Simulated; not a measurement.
# Si_C (+2) in a 54-atom cell of SiC (F-43m), part 2 of 2

Aim: the structure, spin and electronic states of Si_C in SiC (F-43m) with charge +2. The model is a cell of 54 host atoms with 1 C taken out and 1 Si put in.

Plane-wave PAW DFT, r2SCAN and PBEsol; relaxation and single points of a defect supercell at fixed charge in a uniform background.

So far: The starting structure; Geometry, r2SCAN.

**3. Single point**

Level of this step: plane-wave PAW DFT, r2SCAN; single point of a charged defect supercell on the structure relaxed with r2SCAN; PAW set soft_1.

This run also reports how far each state near the gap is spread.

qp2.point/input.yaml

```yaml
crystal:
  checkpoint: "../qp2.relax.run"
  host: checkpoint
total_charge: 2
basis:
  ecutwfc: 500
  xc_grid: 2
hamiltonian:
  xc: r2scan
  pseudopotentials: { kind: paw, paw: { folder: soft_1 } }
kpoints:
  mp_grid: { grid: [2, 2, 2], shift: [0.5, 0.5, 0.5] }
scf:
  occupations: { method: fixed }
  max_iter: 100
output:
  forces: true
  eigenvalues: true
  charged_corrections:
    epsilon: 7.06
    static_epsilon: 10.43
    defect_position: [0.416667, 0.416667, 0.416667]
  eigenstates: { localisation: true }
  populations: true
checkpoint:
  read: "../qp2.relax.run"
  write: "../qp2.point.run"
  compress: false
  write_wavefunctions: false
  write_every: 100000
```

Launch:

```bash
> dft run input.yaml --threads 4 --pin off --max-ram 7536MiB --backend cpu --events-out ev --progress --plain --runs-dir out
```

Numbers of over 12 decimals in the logs are rounded to 6 here.

What it wrote:

```text
[...]
crystal.checkpoint: the structure is that of <dir>, a `relax` run, at its step 11: its result, under r2scan at a charge of 2 e; 54 atoms read, 0 with a starting moment; crystal.structure_sha256 for this input is
[...]
Crystal: 54 atoms, lattice volume = 558.142 Å³
Basis set: ecut = 500 eV, 14163 PW (Γ), exchange–correlation on 144×144×144 points (8 copies of the dense FFT grid, shifted against one another)
Bands: 161, of which v1, the nominal top of the filled ones, is band 107 counted from 1 (106 counted from 0)
Symmetry: 1 space group operations
[...]
k-points: 4 of 8 (time reversal used)
[...]
Stability of the state it starts from, as read at its close in the unpolarized treatment: not read negative (Ritz values of 1 − χ₀K, real part plus size of imaginary part, from 1.1 to 1.5, by its mixing steps under no symmetry)
[...]
SCF iter   1: F=—  HF=-24468.379396 eV  |F-HF|=—  |Δ(HF+E_count)|=         —  Δρ=6.71e-7  dr2=2.61e-9  dr2_τ=2.68e-10  ethr=3.86e-12  ⟨swp⟩=3.0  Hψ=1509  notcnv=0
[...]
SCF iter   2: F=-24468.379396 eV  HF=-24468.379396 eV  |F-HF|=3.57e-10  |Δ(HF+E_count)|=  7.42e-10  Δρ=4.57e-7  dr2=1.09e-9  dr2_τ=2.93e-11  ethr=1.22e-12  ⟨swp⟩=2.8  Hψ=1114  notcnv=0
SCF 1 converged in 2 iterations: F = -24468.379396 eV  dr2 = 1.09e-9
[...]
SCF converged after 2 iterations
Free energy (F): -24468.379396 eV
[...]
Internal energy: -24468.379396 eV  (E = F + TS)
E sigma→0 (E₀):  -24468.379396 eV
Fermi energy:    9.990811 eV
[...]
--- Forces (eV/Å), atoms counted from 1 ---
  atom   1  Si     0.00187462    -0.00187122     0.00448277
  atom   2  C      0.00036422     0.00091617    -0.00027749
  [... 9 atoms left out ...]
  atom  12  C      0.00314070     0.00197440    -0.00085722
  [... 11 atoms left out ...]
  atom  24  C      0.00289099     0.00247977     0.00196413
  [... 2 atoms left out ...]
  atom  27  Si     0.00583640     0.00697357    -0.00955870
  atom  28  Si     0.00205410     0.00103747    -0.00307004
  atom  29  Si    -0.00697135    -0.00126289    -0.01112068
  [... 2 atoms left out ...]
  atom  32  C      0.00139576     0.00079249    -0.00472308
  atom  33  Si    -0.00397221     0.00808011     0.01372966
  [... 6 atoms left out ...]
  atom  40  C      0.00379850    -0.00229452    -0.00660126
  [... 3 atoms left out ...]
  atom  44  C     -0.00385680     0.00363136    -0.00105529
  atom  45  Si     0.00361519    -0.00239882     0.01025939
  [... 9 atoms left out ...]
  max |Σ_I F_I| component: 5.87e-3 eV/Å
--- Charged-cell corrections in eV (Makov–Payne, q = +2.000 e, ε = 7.060 of the electrons, 10.430 with the ions) ---
[...]
E_corr1          = +1.430985  (monopole, q²α_M/2εL)
  F Makov-Payne    = n/a  (the rows are of the electrons' constant alone; dft place-levels tells what screens the charge)
[...]
--- Band table (eV) ---
[...]
[... further k-points left out ...]
--- Löwdin populations: 54 sites ---
  site symbol       q [e]
     0     Si      2.9179
     1      C      4.9538
  [... 9 atoms left out ...]
    11      C      4.9005
  [... 11 atoms left out ...]
    23      C      4.9010
  [... 2 atoms left out ...]
    26     Si      3.1507
    27     Si      3.9221
    28     Si      3.0849
  [... 2 atoms left out ...]
    31      C      4.9015
    32     Si      3.1101
  [... 6 atoms left out ...]
    39      C      4.9214
  [... 3 atoms left out ...]
    43      C      4.9008
    44     Si      3.1095
  [... 9 atoms left out ...]
  spilling = 0.010204 (of n_electrons = 214.000000)
```

Elapsed: 22 s, on 4 threads of Arm Neoverse V1, shared host; peak memory 2.3 GiB.

States next to the filling edge at the first k-point, on the run's own zero (eigenstates.tsv). The participation number counts the atoms that a state is spread over, of 54; bands count from 0.

```tsv
spin	band	energy (eV)	occupation	participation	largest share on	share
both	101	8.735	2.00	35.4	C42	0.06
both	102	8.739	2.00	35.3	C50	0.06
both	103	9.184	2.00	30.3	C6	0.06
both	104	9.192	2.00	30.0	C52	0.06
both	105	9.427	2.00	11.0	Si28	0.22
both	106	9.991	2.00	12.0	Si28	0.20
both	107	10.058	0.00	11.6	Si28	0.21
both	108	12.186	0.00	45.5	Si27	0.05
both	109	12.275	0.00	46.6	Si7	0.04
both	110	12.295	0.00	46.5	Si3	0.05
both	111	13.042	0.00	44.2	Si28	0.04
```

Valence electrons by atom (Löwdin), nearest atoms first, with the excess over far atoms of the same element, which can also hold differences between inequivalent host sites (the log counts sites from 0):

```tsv
atom	distance from the centre (Å)	electrons	excess
Si28	0.04	3.922	1.003
Si27	2.16	3.151	0.232
Si45	2.18	3.109	0.191
Si33	2.18	3.110	0.191
Si29	2.19	3.085	0.166
C24	3.10	4.901	-0.051
C44	3.10	4.901	-0.051
C12	3.11	4.900	-0.051
```

**4. Single point, PBEsol**

PBEsol on the same structure is run to see how far the result rests on the functional, though not on the errors that semilocal functionals share.

qp2.pbesol/input.yaml

```yaml
crystal:
  checkpoint: "../qp2.relax.run"
  host: checkpoint
total_charge: 2
basis:
  ecutwfc: 420
  xc_grid: 2
hamiltonian:
  xc: pbesol
  pseudopotentials: { kind: paw, paw: { folder: soft_1 }, xc_functional: pbe }
kpoints:
  mp_grid: { grid: [2, 2, 2], shift: [0.5, 0.5, 0.5] }
scf:
  occupations: { method: fermi_dirac, width: 0.01 }
  max_iter: 100
output:
  forces: true
  eigenvalues: true
  charged_corrections:
    epsilon: 7.06
    static_epsilon: 10.43
    defect_position: [0.416667, 0.416667, 0.416667]
checkpoint:
  write: "../qp2.pbesol.run"
  compress: false
  write_wavefunctions: false
  write_every: 100000
```

What it wrote:

```text
[...]
Crystal: 54 atoms, lattice volume = 558.142 Å³
Basis set: ecut = 420 eV, 10969 PW (Γ), exchange–correlation on 128×128×128 points (8 copies of the dense FFT grid, shifted against one another)
Bands: 161, of which v1, the nominal top of the filled ones, is band 107 counted from 1 (106 counted from 0)
Symmetry: 1 space group operations
[...]
k-points: 4 of 8 (time reversal used)
[...]
SCF iter   1: F=—  HF=-23885.383851 eV  |F-HF|=—  |Δ(HF+E_count)|=         —  Δρ=1.35e-1  dr2=1.25e2  ethr=3.10e-3  ⟨swp⟩=6.0  Hψ=2984  notcnv=0  defer=141
[...]
SCF iter   5: F=—  HF=-23845.622580 eV  |F-HF|=—  |Δ(HF+E_count)|=   6.10e-3  Δρ=6.46e-4  dr2=3.23e-3  ethr=6.15e-6  ⟨swp⟩=3.0  Hψ=1261  notcnv=0  defer=37
[...]
--- Forces (eV/Å), atoms counted from 1 ---
  atom   1  Si    -0.00396503    -0.00815541     0.00050235
  atom   2  C     -0.01209310    -0.01044343    -0.03124929
  [... 9 atoms left out ...]
  atom  12  C      0.04614526    -0.04199009    -0.08091030
  [... 11 atoms left out ...]
  atom  24  C     -0.04274915     0.04583952    -0.07848585
  [... 2 atoms left out ...]
  atom  27  Si    -0.13642415    -0.13542329    -0.17339801
  atom  28  Si     0.09557373     0.10387644    -0.14457527
  atom  29  Si     0.01269452     0.01348647    -0.02337080
  [... 2 atoms left out ...]
  atom  32  C     -0.05681062     0.05064910    -0.07186805
  atom  33  Si     0.12984741    -0.15021691     0.20913871
  [... 6 atoms left out ...]
  atom  40  C      0.01593828    -0.04531427    -0.06203898
  [... 3 atoms left out ...]
  atom  44  C      0.04204833    -0.05288236    -0.06486173
  atom  45  Si    -0.14961971     0.12292830     0.20264201
  [... 9 atoms left out ...]
  max |Σ_I F_I| component: 1.26e-5 eV/Å
[...]
E_corr1          = +1.430985  (monopole, q²α_M/2εL)
[...]
--- Band table (eV) ---
[...]
[... further k-points left out ...]
[key lines of the parts left out:]
SCF converged after 9 iterations
Free energy (F): -23845.622899 eV
Fermi energy:    9.844888 eV
```

The job ended after 22 s (4 threads; peak memory 1.8 GiB).

The column dr2 measures how far the density is from self-consistency, as an energy; F and HF (Harris–Foulkes) agree once it is small.

Under PBEsol at a 2×2×2 shifted mesh the largest force component on this structure is 0.21 eV/Å, so it isn't at rest in these settings.

From the caveats of place-levels on the r2SCAN run of this state at a 2×2×2 shifted mesh, each cut to its opening words:

- charge +2: it parts from the run at its places by a charge that spreads by about 1.8 Å along one vector (1.3 Å or more is wide), by its potential at epsilon 7.06, taken [...]
- charge +2: its alignment with the host at atomic sites is doubtful: the mean over the far sites moves by -0.0917 eV from their farther parts to their nearer, more than [...]
- charge +2: filled levels lie above empty ones at the fixed electron count

**5. Summary of results**

| Item | Value |
| --- | --- |
| charge | +2 |
| total moment | none, the run has no spin polarisation |
| energy over the lowest state of this charge, uncorrected | 0.04 eV |
| energy gained in the first finished relaxation of this state as set up | 8.27 eV, from the randomly displaced start |
| largest displacement from the ideal sites (r2SCAN) | 0.30 Å |
| neighbours of Si28 (r2SCAN) | Si 2.13, Si 2.18, Si 2.18, Si 2.22, C 3.09, C 3.09, C 3.10, C 3.12, C 3.12, C 3.12, C 3.12, C 3.12, C 3.12, C 3.15 Å |
| move of Si28 off its site | 0.04 Å |
| states at the filling edge | highest filled above lowest empty |

At charge +2 the cell relaxes by 8.27 eV from its start (a figure that depends in part on that start) in its first finished relaxation; after the last one (r2SCAN) atoms stand up to 0.30 Å from the ideal sites. place-levels (r2SCAN) holds charge +2 at 2 μB (lowest) and 0 μB (0.02 eV over the lowest), and puts (+2/+1) at -0.08 eV (with band filling) above the valence top, with a gap of 1.71 eV. Another run of this charge, with another spin or start, lies 0.04 eV lower under r2SCAN at a 2×2×2 shifted mesh, a margin that sampling or further relaxation can turn. The energy fell by 8.274 eV from the randomly displaced start; against the sites as typed, Si29 ends farthest off, by 0.30 Å, once the mean shift is taken out. Under r2SCAN at a 2×2×2 shifted mesh, the highest filled level lies above the lowest empty one, over k-points or spin channels, which fixed occupations don't describe. Under PBEsol at a 2×2×2 shifted mesh, the place-levels run that reads this state adds a band-filling term of -0.18 eV, which it does where it finds carriers beyond a band edge of the host. What this leaves open: r2SCAN makes the gap too small and tends to spread out bound carriers.

[Logs are printed without paths, hosts, clocks, repeated set-up lines and the standing remarks that a program may print on its own settings, such as how far it seeks lower states.]

[Hosts, paths, dates, database ids (printed as entryN), source tags and the programs' standing remarks are cut or masked in the printed files.]

[A defect's name tells the site on which it was built; relaxed atoms can leave that site.]

[For some hosts the program warned that the k-mesh of the response run may be too coarse for force constants and the static dielectric constant; such warnings are not shown here.]
